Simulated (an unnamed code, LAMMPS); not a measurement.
## Aqueous Cs+ and SO4 2-, 2.6 mol of salt per kg of water at 360 K (143 atoms): a reference run and its variants

Density of this cell: 1.67 g/cm³. The cell holds 143 atoms: 51 O, 2 S, 86 H and 4 Cs. Cell: a = 11.412 Å, b = 11.412 Å, c = 11.412 Å, α = 90.0°, β = 90.0°, γ = 90.0°. 43 H2O, 4 Cs+, 2 SO4 2- placed at random, at 1.67 g/cm³; overlaps pushed apart, then 10 ps at 420 K with Joung-Cheatham ions (J. Phys. Chem. B 112, 9020 (2008)); MMFF94 bonds, angles, torsions, charges and radii (Halgren, J. Comput. Chem. 17, 490 (1996)) in harmonic and 12-6 forms; SPC/E water (Berendsen, Grigera and Straatsma, J. Phys. Chem. 91, 6269 (1987)); charges of ions scaled by 0.85. Snapshot after 20 ps at 360 K and fixed volume.

Geometry: as in the input.

Reference run: Kohn-Sham DFT, PBE+D4, PAW (set soft_2), plane waves (unnamed code), cutoff 420 eV, Γ point, fixed occupations.

```
r.m.s. force component                           : 0.7317 eV/Å
pressure                                         : 0.1958 GPa
gap (highest filled to lowest empty level) : 4.105 eV
SCF cycles                                       : 9
time                                             : 9.5 s on 8 threads of Intel Xeon Platinum 8488C (Sapphire Rapids), shared host
```

Q: Estimate how much each variant changes the results, and its time and memory.
- functional RPBE+D4
- support functions low
- functional revPBE+D4
- cutoff 300 eV
- k-mesh 2×2×2
- support functions medium
- dispersion D3(BJ)
- JTH PAW set (1380 eV)
- scf.initial_density.chi_scale = 0.0 and scf.lower_state_search = "off"

Each row is set against the plane-wave reference (Kohn-Sham DFT, PBE+D4, PAW (set soft_2), plane waves; r.m.s. force component 0.732 eV/Å). Energies are set beside the reference only for runs with its functional, potentials and electron count. The program adds a Pulay correction for the finite basis to its stress, so pressure follows the cutoff otherwise than in a code without one. Times are for 8 threads of Intel Xeon Platinum 8488C (Sapphire Rapids), shared host. The reference's time includes grids, which some other runs skip.

```
                                                                   run  Δ force, r.m.s. (meV/Å)  share of r.m.s. force (%)  Δ energy (meV/atom)  Δ pressure (GPa)  Δ gap (eV)  cycles   time  host memory (GiB)
                                                             reference                        -                          -                    -                 -           -       9  9.5 s                2.0
                                                    functional RPBE+D4                     65.7                       8.97                    -             0.450       0.156       9    9 s                2.0
                                                 support functions low                     12.3                       1.68                -5.90           -0.0678      1.0e-4      12   61 s                3.5
                                                  functional revPBE+D4                     54.3                       7.43                    -             0.255       0.216       9    8 s                2.0
                                                         cutoff 300 eV                     46.3                       6.33                  192           -0.0792     -0.0365       9  6.7 s                1.4
                                                          k-mesh 2×2×2                     1.23                      0.168               -0.317           -0.0028     -5.0e-4       9   57 s                 12
                                              support functions medium                     12.2                       1.67                -5.90           -0.0686      2.0e-4      14   69 s                3.6
                                                     dispersion D3(BJ)                     5.38                      0.736                    -           -0.0745           0       9  6.9 s                2.0
                                                 JTH PAW set (1380 eV)                     31.8                       4.34                    -            0.0954      0.0047      12   48 s                 13
scf.initial_density.chi_scale = 0.0 and scf.lower_state_search = "off"                    0.016                     0.0021                    0                 0           0      11  9.1 s                1.9
```

Among the changes of functional, dispersion, potentials or spin set against this reference, functional RPBE+D4 moves the forces most, by 66 meV/Å r.m.s. (9.0 %). Among numerical settings the force difference runs from 0.016 meV/Å (scf.initial_density.chi_scale = 0.0 and scf.lower_state_search = "off") to 46 meV/Å (cutoff 300 eV). At 143 atoms the fastest of the runs at a preset level, support functions low, takes roughly 6.4 times the time of plane waves (whose run also made extra analyses, so the like-for-like ratio is larger), in 12 SCF cycles against 9. Differences between support functions and plane waves include what basis error the plane-wave run still has. 

[Logs are printed without paths, hosts, clocks, repeated set-up lines and the standing remarks that a program may print on its own settings, such as how far it seeks lower states.]

[Hosts, paths, dates, database ids (printed as entryN), source tags and the programs' standing remarks are cut or masked in the printed files.]

[The MMFF94 radii named for the starting cell were scaled by 0.96; in molecules described by MMFF94, hydrogen bound to N, O or S took a small fixed 12-6 site in their place.]
